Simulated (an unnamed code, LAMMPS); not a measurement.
# Site preference of P in place of Si in glassy 64SiO2-25B2O3-6MgO-6Na2O (mol %) (124 atoms)

Aim: make P in place of Si at several sites of glassy 64SiO2-25B2O3-6MgO-6Na2O (mol %) (124 atoms), relax each, and compare their energies.

Program: the unnamed code. Level of theory: Kohn-Sham DFT, PBE, PAW (set soft_2), plane waves. Results are calculated unless marked as measured.

### 1. Starting point

The cell holds 124 atoms: 23 Si, 18 B, 2 Mg, 4 Na and 77 O. Its edges and angles: a = 11.613 Å, b = 11.613 Å, c = 11.613 Å, α = 90.0°, β = 90.0°, γ = 90.0°. 124 atoms (23 Si, 18 B, 2 Mg, 4 Na, 77 O) placed at random at 2.19 g/cm³, melted at 3000 K for 20 ps at fixed volume with the Buckingham and Coulomb pair potential of Guillot and Sator (Geochim. Cosmochim. Acta 71, 1249 (2007)) with the boron terms of Wang et al. (J. Non-Cryst. Solids 498, 294 (2018)). Quenched from 3000 K to 300 K at 50 K/ps and fixed volume, held 10 ps at zero pressure, then minimised at fixed cell.

Limits known from the start: The quench rate of 50 K/ps is many orders above laboratory rates, so the cell is likely richer in defects and strain than a real sample. The starting topology of bonds comes from the classical model, and needn't be the one that DFT or experiment would give. Sampling is at Γ alone, for a cell whose shortest periodic width is 12 Å.

### 2. Single point at the start

The forces at the start show how far the geometry lies from a minimum of this functional.

input.yaml

```yaml
crystal:
  lattice:
    - [11.6129, 0.0, 0.0]
    - [0.0, 11.6129, 0.0]
    - [0.0, 0.0, 11.6129]
  atoms:
    - { symbol: Si, position: [0.67782, 0.36678, 0.46222] }
    - { symbol: Si, position: [0.08769, 0.86064, 0.87359] }
    - { symbol: Si, position: [0.89076, 0.44594, 0.19982] }
    - { symbol: Si, position: [0.02744, 0.70557, 0.05053] }
    - { symbol: Si, position: [0.4297, 0.72272, 0.45819] }
    - { symbol: Si, position: [0.67289, 0.82693, 0.88445] }
    - { symbol: Si, position: [0.50294, 0.68718, 0.77274] }
    - { symbol: Si, position: [0.09998, 0.50282, 0.58146] }
    - { symbol: Si, position: [0.33912, 0.4392, 0.89955] }
    - { symbol: Si, position: [0.02767, 0.07481, 0.53178] }
    - { symbol: Si, position: [0.4038, 0.38998, 0.16526] }
    - { symbol: Si, position: [0.18154, 0.76842, 0.3467] }
    - { symbol: Si, position: [0.11558, 0.34118, 0.80259] }
    - { symbol: Si, position: [0.4155, 0.0908, 0.77042] }
    - { symbol: Si, position: [0.82013, 0.68131, 0.23271] }
    - { symbol: Si, position: [0.82678, 0.19949, 0.62497] }
    - { symbol: Si, position: [0.22974, 0.96825, 0.17822] }
    - { symbol: Si, position: [0.2437, 0.66015, 0.75867] }
    - { symbol: Si, position: [0.46708, 0.03496, 0.29624] }
    - { symbol: Si, position: [0.11789, 0.50068, 0.32604] }
    - { symbol: Si, position: [0.8499, 0.58168, 0.47693] }
    - { symbol: Si, position: [0.56526, 0.78812, 0.22401] }
    - { symbol: Si, position: [0.52282, 0.95272, 0.55163] }
    - { symbol: B, position: [0.76233, 0.9557, 0.60623] }
    - { symbol: B, position: [0.94234, 0.43918, 0.95208] }
    - { symbol: B, position: [0.86988, 0.96097, 0.85457] }
    - { symbol: B, position: [0.8826, 0.98005, 0.18648] }
    - { symbol: B, position: [0.5387, 0.31423, 0.82504] }
    - { symbol: B, position: [0.77618, 0.34799, 0.82197] }
    - { symbol: B, position: [0.48389, 0.76355, 0.99951] }
    - { symbol: B, position: [0.34692, 0.9406, 0.96514] }
    - { symbol: B, position: [0.52668, 0.53432, 0.58242] }
    [... 86 atom lines left out ...]
    - { symbol: O, position: [0.27993, 0.55667, 0.84893] }
    - { symbol: O, position: [0.91316, 0.91724, 0.28495] }
    - { symbol: O, position: [0.40678, 0.49321, 0.2578] }
    - { symbol: O, position: [0.49569, 0.72647, 0.11774] }
    - { symbol: O, position: [0.09772, 0.39681, 0.6747] }
    - { symbol: O, position: [0.12378, 0.24001, 0.27341] }
kpoints:
  mp_grid: { grid: [1, 1, 1] }
hamiltonian:
  xc: pbe
scf:
  occupations: { method: fixed }
output:
  forces: true
```

On the command line:

```console
dft run input.yaml --threads 4 --pin off --max-ram 8192MiB --backend cpu --events-out ev --progress --plain --runs-dir out
```

Numbers of over 12 decimals in the logs are rounded to 6 here.

Output:

```text
[...]
Pseudopotentials: kind: paw
Pseudopotential: Si, paw, valence charge 4, recommended cutoff 420 eV (normal), Si.paw
Pseudopotential: B, paw, valence charge 3, recommended cutoff 420 eV (normal), B.paw
Pseudopotential: Mg, paw, valence charge 10, recommended cutoff 420 eV (normal), Mg.paw
Pseudopotential: Na, paw, valence charge 9, recommended cutoff 420 eV (normal), Na.paw
Pseudopotential: O, paw, valence charge 6, recommended cutoff 420 eV (normal), O.paw
[... 5 lines on functional and potentials left out ...]
Crystal: 124 atoms, lattice volume = 1566.109 Å³
Basis set: ecut = 420 eV, 30647 PW (Γ), exchange–correlation on 160×160×160 points (8 copies of the dense FFT grid, shifted against one another)
Bands: 456, of which v1, the nominal top of the filled ones, is band 332 counted from 1 (331 counted from 0)
Symmetry: 1 space group operations
Space group: P1 (ITA 1), of the structure as read, at distance tolerance 1.2e-4 Å
k-points: 1
[... 11 lines on functional and potentials left out ...]
Initial density: superposition of atomic densities (neutral atoms: chi_scale 0, normalization atom), corrected by the library's trained network
Initial wavefunctions: pseudopotential atomic-orbital guess
[...]
SCF iter   1: F=—  HF=-71031.385551 eV  |F-HF|=—  |Δ(HF+E_count)|=         —  Δρ=3.23e-3  dr2=2.17e-1  ethr=1.77e-3  ⟨swp⟩=7.0  Hψ=1665  notcnv=0  defer=122
preconditioner: auto → Resta (q_TF=auto, 2.365 Å⁻¹)  ε∞=3.0  [insulator: Δε(μ)=3.260 eV  Ē_g=16.919 eV  n_scr=364 (ndim 8)  ℏωp=23.7 eV  f_vac=0.183  ε∞_Penn≈3.0]
SCF iter   2: F=—  HF=-71031.313440 eV  |F-HF|=—  |Δ(HF+E_count)|=   7.21e-2  Δρ=1.72e-3  dr2=4.78e-2  ethr=3.27e-5  ⟨swp⟩=3.0  Hψ=779  notcnv=0  defer=122
SCF iter   3: F=—  HF=-71031.310686 eV  |F-HF|=—  |Δ(HF+E_count)|=   2.75e-3  Δρ=7.75e-4  dr2=1.46e-2  ethr=7.19e-6  ⟨swp⟩=3.0  Hψ=575  notcnv=0  defer=101
automatic band count: iteration 3 solves 435 bands in place of 456: the levels show a gap, and the empty bands left out lie too high to hold charge; the band table lists the bands solved (type scf.n_extra_bands for more)
SCF iter   4: F=—  HF=-71031.308631 eV  |F-HF|=—  |Δ(HF+E_count)|=   2.06e-3  Δρ=3.08e-4  dr2=1.59e-3  ethr=2.20e-6  ⟨swp⟩=3.0  Hψ=575  notcnv=0  defer=101
SCF iter   5: F=—  HF=-71031.308510 eV  |F-HF|=—  |Δ(HF+E_count)|=   1.21e-4  Δρ=1.41e-4  dr2=2.97e-4  ethr=2.40e-7  ⟨swp⟩=3.0  Hψ=765  notcnv=0  defer=101
[...]
SCF iter   9: F=—  HF=-71031.308936 eV  |F-HF|=—  |Δ(HF+E_count)|=   2.71e-7  Δρ=3.16e-6  dr2=1.42e-7  ethr=1.05e-10  ⟨swp⟩=3.0  Hψ=671  notcnv=0  defer=101
SCF iter  10: F=-71031.308936 eV  HF=-71031.308936 eV  |F-HF|=6.69e-10  |Δ(HF+E_count)|=   3.11e-8  Δρ=1.34e-6  dr2=2.46e-8  ethr=1.51e-11  ⟨swp⟩=5.0  Hψ=1422  notcnv=0
SCF 1 converged in 10 iterations: F = -71031.308936 eV  dr2 = 2.46e-8
[...]
SCF converged after 10 iterations
Free energy (F): -71031.308936 eV
Harris-Foulkes:  -71031.308936 eV  (|F-HF|=6.69e-10)
Internal energy: -71031.308936 eV  (E = F + TS)
E sigma→0 (E₀):  -71031.308936 eV
Fermi energy:    4.214642 eV
--- Per-component energies (eV) ---
[...]
Σ components = -71031.308936   (vs F -71031.308936, Δ=0.00e0)
--- Forces (eV/Å), atoms counted from 1 ---
  atom   1  Si     0.41587119    -0.39456098    -1.27079935
  atom   2  Si    -0.62555207     0.16550492    -0.38816595
  atom   3  Si     0.40709866     0.22177335    -0.09277011
  atom   4  Si     0.31736536    -1.10562848    -0.26186105
[...]
atom 124  O     -0.78413859    -1.59298082     1.92701395
  max |Σ_I F_I| component: 1.04e-4 eV/Å
```

It took 27 s on 4 threads of Arm Neoverse V1, shared host; peak memory 2 GiB.

The r.m.s. force at the start is 0.75 eV/Å.

### 3. Relaxation

The atoms are relaxed in the fixed cell, aiming at the force tolerance of the input.

input.yaml

```yaml
crystal:
  lattice:
    - [11.6129, 0.0, 0.0]
    - [0.0, 11.6129, 0.0]
    - [0.0, 0.0, 11.6129]
  atoms:
    [... the 124 atom lines of step 2 ...]
kpoints:
  mp_grid: { grid: [1, 1, 1] }
hamiltonian:
  xc: pbe
scf:
  occupations: { method: fixed }
output:
  forces: true
relax:
  f_tol: 0.05
  max_steps: 120
```

Output:

```text
[...]
Crystal: 124 atoms, lattice volume = 1566.109 Å³
Basis set: ecut = 420 eV, 30647 PW (Γ), exchange–correlation on 160×160×160 points (8 copies of the dense FFT grid, shifted against one another)
Bands: 456, of which v1, the nominal top of the filled ones, is band 332 counted from 1 (331 counted from 0)
Symmetry: 1 space group operations
[...]
k-points: 1
[...]
SCF iter   1: F=—  HF=-71031.385551 eV  |F-HF|=—  |Δ(HF+E_count)|=         —  Δρ=3.23e-3  dr2=2.17e-1  ethr=1.77e-3  ⟨swp⟩=7.0  Hψ=1665  notcnv=0  defer=122
[...]
SCF iter   6: F=-71031.308927 eV  HF=-71031.308925 eV  |F-HF|=2.88e-6  |Δ(HF+E_count)|=   2.97e-5  Δρ=4.21e-5  dr2=2.50e-5  ethr=9.41e-9  ⟨swp⟩=3.0  Hψ=1664  notcnv=0
SCF 1 converged in 6 iterations: F = -71031.308927 eV  dr2 = 2.50e-5
[...]
relax step   1: F+E_penalty+E_count = -71031.30892741 eV  Δ(F+E_penalty+E_count) = +0.000e0 eV  max|allowed force component| = 3.162e0 eV/Å  Δτ_max = 0.0000 Å  (6 SCF iters, dr2 threshold 6.25e-5 eV, accepted)
[... from here on, the SCF cycles and remarks between the steps are left out ...]
relax step   2: F+E_penalty+E_count = -71033.98454995 eV  Δ(F+E_penalty+E_count) = -2.676e0 eV  max|allowed force component| = 1.744e0 eV/Å  Δτ_max = 0.1949 Å  (6 SCF iters, dr2 threshold 1.00e-4 eV, accepted)
relax step   3: F+E_penalty+E_count = -71035.53562956 eV  Δ(F+E_penalty+E_count) = -1.551e0 eV  max|allowed force component| = 7.493e-1 eV/Å  Δτ_max = 0.1951 Å  (6 SCF iters, dr2 threshold 1.00e-4 eV, accepted)
relax step   4: F+E_penalty+E_count = -71036.09617544 eV  Δ(F+E_penalty+E_count) = -5.605e-1 eV  max|allowed force component| = 1.446e0 eV/Å  Δτ_max = 0.1928 Å  (6 SCF iters, dr2 threshold 1.00e-4 eV, accepted)
relax step   5: F+E_penalty+E_count = -71036.54700902 eV  Δ(F+E_penalty+E_count) = -4.508e-1 eV  max|allowed force component| = 9.323e-1 eV/Å  Δτ_max = 0.1928 Å  (6 SCF iters, dr2 threshold 1.00e-4 eV, accepted)
relax step   6: F+E_penalty+E_count = -71036.91122502 eV  Δ(F+E_penalty+E_count) = -3.642e-1 eV  max|allowed force component| = 7.235e-1 eV/Å  Δτ_max = 0.1821 Å  (6 SCF iters, dr2 threshold 1.00e-4 eV, accepted)
relax step   7: F+E_penalty+E_count = -71037.17939042 eV  Δ(F+E_penalty+E_count) = -2.682e-1 eV  max|allowed force component| = 5.296e-1 eV/Å  Δτ_max = 0.2000 Å  (6 SCF iters, dr2 threshold 1.00e-4 eV, accepted)
relax step   8: F+E_penalty+E_count = -71037.28537588 eV  Δ(F+E_penalty+E_count) = -1.060e-1 eV  max|allowed force component| = 3.504e-1 eV/Å  Δτ_max = 0.0583 Å  (5 SCF iters, dr2 threshold 1.00e-4 eV, accepted)
relax step   9: F+E_penalty+E_count = -71037.36917037 eV  Δ(F+E_penalty+E_count) = -8.379e-2 eV  max|allowed force component| = 4.738e-1 eV/Å  Δτ_max = 0.0889 Å  (6 SCF iters, dr2 threshold 5.38e-5 eV, accepted)
relax step  10: F+E_penalty+E_count = -71037.44027584 eV  Δ(F+E_penalty+E_count) = -7.111e-2 eV  max|allowed force component| = 4.050e-1 eV/Å  Δτ_max = 0.1228 Å  (6 SCF iters, dr2 threshold 9.83e-5 eV, accepted)
relax step  11: F+E_penalty+E_count = -71037.48116597 eV  Δ(F+E_penalty+E_count) = -4.089e-2 eV  max|allowed force component| = 3.419e-1 eV/Å  Δτ_max = 0.1100 Å  (6 SCF iters, dr2 threshold 1.00e-4 eV, accepted)
relax step  12: F+E_penalty+E_count = -71037.45104189 eV  Δ(F+E_penalty+E_count) = +3.012e-2 eV  max|allowed force component| = 1.582e0 eV/Å  Δτ_max = 0.2000 Å  (7 SCF iters, dr2 threshold 8.33e-5 eV, rejected (line search))
relax step  13: F+E_penalty+E_count = -71037.55286538 eV  Δ(F+E_penalty+E_count) = -7.170e-2 eV  max|allowed force component| = 1.697e-1 eV/Å  Δτ_max = 0.0971 Å  (9 SCF iters, accepted)
relax step  14: F+E_penalty+E_count = -71037.58373373 eV  Δ(F+E_penalty+E_count) = -3.087e-2 eV  max|allowed force component| = 8.983e-2 eV/Å  Δτ_max = 0.1000 Å  (7 SCF iters, dr2 threshold 7.10e-6 eV, accepted)
relax step  15: F+E_penalty+E_count = -71037.60191332 eV  Δ(F+E_penalty+E_count) = -1.818e-2 eV  max|allowed force component| = 1.452e-1 eV/Å  Δτ_max = 0.1328 Å  (9 SCF iters, accepted)
relax step  16: F+E_penalty+E_count = -71037.60899350 eV  Δ(F+E_penalty+E_count) = -7.080e-3 eV  max|allowed force component| = 2.506e-1 eV/Å  Δτ_max = 0.1080 Å  (7 SCF iters, dr2 threshold 5.91e-6 eV, accepted)
relax step  17: F+E_penalty+E_count = -71037.62285531 eV  Δ(F+E_penalty+E_count) = -1.386e-2 eV  max|allowed force component| = 7.184e-2 eV/Å  Δτ_max = 0.0471 Å  (5 SCF iters, dr2 threshold 6.28e-5 eV, accepted)
relax step  18: F+E_penalty+E_count = -71037.62164212 eV  Δ(F+E_penalty+E_count) = +1.213e-3 eV  max|allowed force component| = 1.913e-1 eV/Å  Δτ_max = 0.0891 Å  (9 SCF iters, rejected (line search))
relax step  19: F+E_penalty+E_count = -71037.63307915 eV  Δ(F+E_penalty+E_count) = -1.022e-2 eV  max|allowed force component| = 1.683e-1 eV/Å  Δτ_max = 0.0435 Å  (9 SCF iters, accepted)
relax step  20: F+E_penalty+E_count = -71037.63270717 eV  Δ(F+E_penalty+E_count) = +3.720e-4 eV  max|allowed force component| = 3.472e-1 eV/Å  Δτ_max = 0.0976 Å  (9 SCF iters, rejected (line search))
relax step  21: F+E_penalty+E_count = -71037.64160994 eV  Δ(F+E_penalty+E_count) = -8.531e-3 eV  max|allowed force component| = 5.021e-2 eV/Å  Δτ_max = 0.0488 Å  (9 SCF iters, accepted)
relax step  22: F+E_penalty+E_count = -71037.64642636 eV  Δ(F+E_penalty+E_count) = -4.816e-3 eV  max|allowed force component| = 4.447e-2 eV/Å  Δτ_max = 0.0325 Å  (8 SCF iters, accepted)
SCF converged after 8 iterations
Free energy (F): -71037.646426 eV
[...]
Internal energy: -71037.646426 eV  (E = F + TS)
E sigma→0 (E₀):  -71037.646426 eV
Fermi energy:    3.477791 eV
[...]
--- Forces (eV/Å), atoms counted from 1 ---
  atom   1  Si     0.00640669     0.00783636     0.04446655
  atom   2  Si    -0.00134715     0.01067039     0.02913372
  atom   3  Si    -0.02503091     0.01339104     0.04239062
  atom   4  Si     0.01306852    -0.00211660     0.02217834
  atom   5  Si    -0.00183783    -0.01692067     0.01564419
  atom   6  Si    -0.01876849    -0.00858893    -0.00336604
  atom   7  Si    -0.00313829    -0.00034560    -0.00698171
  atom   8  Si     0.01638419     0.01816757    -0.01632195
  atom   9  Si     0.00357849     0.00405563    -0.00089108
  atom  10  Si     0.00829388    -0.01329761    -0.00419622
  atom  11  Si     0.01732923     0.02233409     0.00517032
  atom  12  Si    -0.01280016    -0.00676417    -0.01060981
  atom  13  Si    -0.00928996    -0.00015536     0.00084560
  atom  14  Si     0.00566100    -0.00270316    -0.02426315
[...]
atom 123  O      0.01061900    -0.00964525     0.00467619
  atom 124  O     -0.00893553    -0.01135391     0.01033941
  max |Σ_I F_I| component: 4.72e-5 eV/Å
--- Relaxed structure (22 steps of the walk, 19 accepted, 0 SCFs on fresh bases) ---
  F+E_penalty+E_count = -71037.64642636 eV   max|allowed force component| = 4.447e-2 eV/Å
  atoms:
    - { symbol: Si, position: [0.677310, 0.378300, 0.463648] }
    - { symbol: Si, position: [0.084037, 0.849135, 0.865585] }
    - { symbol: Si, position: [0.885828, 0.438410, 0.202255] }
    - { symbol: Si, position: [0.015163, 0.698924, 0.040833] }
[...]
- { symbol: O, position: [0.173547, 0.265455, 0.313405] }
```

Run time: 6.6 min. Hardware: 4 threads; peak memory 2 GiB; 24 min of CPU time.

The relaxation converged after 22 steps, 6.34 eV below its start, with a largest force component of 0.044 eV/Å.

### 4. Single point at the relaxed geometry

The electronic structure is read at the final geometry, in a run of its own.

input.yaml

```yaml
crystal:
  lattice:
    - [11.6129, 0.0, 0.0]
    - [0.0, 11.6129, 0.0]
    - [0.0, 0.0, 11.6129]
  atoms:
    - { symbol: Si, position: [0.67731, 0.3783, 0.46365] }
    - { symbol: Si, position: [0.08404, 0.84914, 0.86558] }
    - { symbol: Si, position: [0.88583, 0.43841, 0.20226] }
    - { symbol: Si, position: [0.01516, 0.69892, 0.04083] }
    - { symbol: Si, position: [0.43054, 0.7219, 0.45785] }
    - { symbol: Si, position: [0.67109, 0.83357, 0.88095] }
    [... 112 atom lines left out ...]
    - { symbol: O, position: [0.2805, 0.54287, 0.85508] }
    - { symbol: O, position: [0.94687, 0.92107, 0.27714] }
    - { symbol: O, position: [0.45556, 0.49789, 0.16274] }
    - { symbol: O, position: [0.5053, 0.74485, 0.12126] }
    - { symbol: O, position: [0.07318, 0.39687, 0.66502] }
    - { symbol: O, position: [0.17355, 0.26545, 0.31341] }
kpoints:
  mp_grid: { grid: [1, 1, 1] }
hamiltonian:
  xc: pbe
scf:
  occupations: { method: fixed }
output:
  forces: true
  stress: true
  populations: true
  dos:
    method: { smearing: { sigma: 0.15 } }
    de: 0.1
    projected: { site_lists: { B: [B], Mg: [Mg], Na: [Na], O: [O], Si: [Si] } }
  eigenvalues: true
  write_density: true
  write_potential: true
  volumetric_format: npy
  elf: true
```

Output:

```text
[...]
Crystal: 124 atoms, lattice volume = 1566.109 Å³
Basis set: ecut = 420 eV, 30647 PW (Γ), exchange–correlation on 160×160×160 points (8 copies of the dense FFT grid, shifted against one another)
Bands: 456, of which v1, the nominal top of the filled ones, is band 332 counted from 1 (331 counted from 0)
Symmetry: 1 space group operations
[...]
k-points: 1
[...]
SCF iter   1: F=—  HF=-71037.646401 eV  |F-HF|=—  |Δ(HF+E_count)|=         —  Δρ=2.58e-3  dr2=1.14e-1  ethr=1.77e-3  ⟨swp⟩=5.0  Hψ=1739  notcnv=0  defer=122
[...]
SCF iter   9: F=-71037.646420 eV  HF=-71037.646420 eV  |F-HF|=2.43e-8  |Δ(HF+E_count)|=   9.69e-8  Δρ=1.82e-6  dr2=5.16e-8  ethr=1.51e-11  ⟨swp⟩=21.0  Hψ=4559  notcnv=0
SCF 1 converged in 9 iterations: F = -71037.646420 eV  dr2 = 5.16e-8
[...]
WARN: The input density's exchange-correlation potential varies sharply where the density is thin. Do not read a vacuum level from v_tot or v_xc, or from such a field of the output density. On a cell that repeats whose density bears no net charge and no dipole along the vacuum's axis use v_es (v_loc + v_h of the components); [...]
SCF converged after 9 iterations
Free energy (F): -71037.646420 eV
[...]
Internal energy: -71037.646420 eV  (E = F + TS)
E sigma→0 (E₀):  -71037.646420 eV
Fermi energy:    3.477572 eV
[...]
--- Forces (eV/Å), atoms counted from 1 ---
  atom   1  Si     0.00556055     0.00706262     0.04232785
  atom   2  Si    -0.00198038     0.00927563     0.03273033
  atom   3  Si    -0.02587073     0.01405275     0.04021318
  atom   4  Si     0.01360183     0.00012334     0.02433630
  atom   5  Si    -0.00390237    -0.01456205     0.01286824
  atom   6  Si    -0.01915466    -0.01064161    -0.00238694
  atom   7  Si    -0.00527557    -0.00144138    -0.00395769
  atom   8  Si     0.01715546     0.02001763    -0.01359331
  atom   9  Si     0.00550124     0.00628017    -0.00100425
  atom  10  Si     0.00753367    -0.01571902    -0.00765084
  atom  11  Si     0.01775965     0.02055394     0.00732544
  atom  12  Si    -0.01334369    -0.00912048    -0.01028935
  atom  13  Si    -0.01101527     0.00138053     0.00447761
  atom  14  Si     0.00920326    -0.00602888    -0.02083943
[...]
atom 123  O      0.01075694    -0.00861609     0.00261304
  atom 124  O     -0.00808270    -0.00891359     0.00893160
  max |Σ_I F_I| component: 3.00e-5 eV/Å
--- Stress (GPa, compression-positive) ---
       -0.243659       1.221999      -0.841999
        1.222003       0.235069       0.382167
       -0.841997       0.382169      -0.278701
  P = ⅓ Tr σ = -0.0958 GPa (-0.958 kbar)
--- Band table (eV) ---
[...]
--- Löwdin populations: 124 sites ---
  site symbol       q [e]
     0     Si      2.2486
     1     Si      2.2166
     2     Si      2.2600
[...]
123      O      6.4169
  spilling = 0.011067 (of n_electrons = 664.000000)
```

Wall time 41 s (4 threads); peak memory 2.2 GiB; 2.6 min of CPU time.

The program notes that the exchange-correlation potential is rough where the density is thin.

The run gave:

```
free energy                                      : -71037.6464 eV
free energy per atom                             : -572.8842 eV/atom
SCF cycles                                       : 9
pressure                                         : -0.09576 GPa
r.m.s. force component                           : 0.0132 eV/Å
longest force                                    : 0.05621 eV/Å
Fermi energy                                     : 3.478 eV
gap (highest filled to lowest empty level) : 3.755 eV
spilling of the projection                       : 0.01107
```

(Continued in part 2 of 3.)

[Logs are printed without paths, hosts, clocks, repeated set-up lines and the standing remarks that a program may print on its own settings, such as how far it seeks lower states.]

[Hosts, paths, dates, database ids (printed as entryN), source tags and the programs' standing remarks are cut or masked in the printed files.]
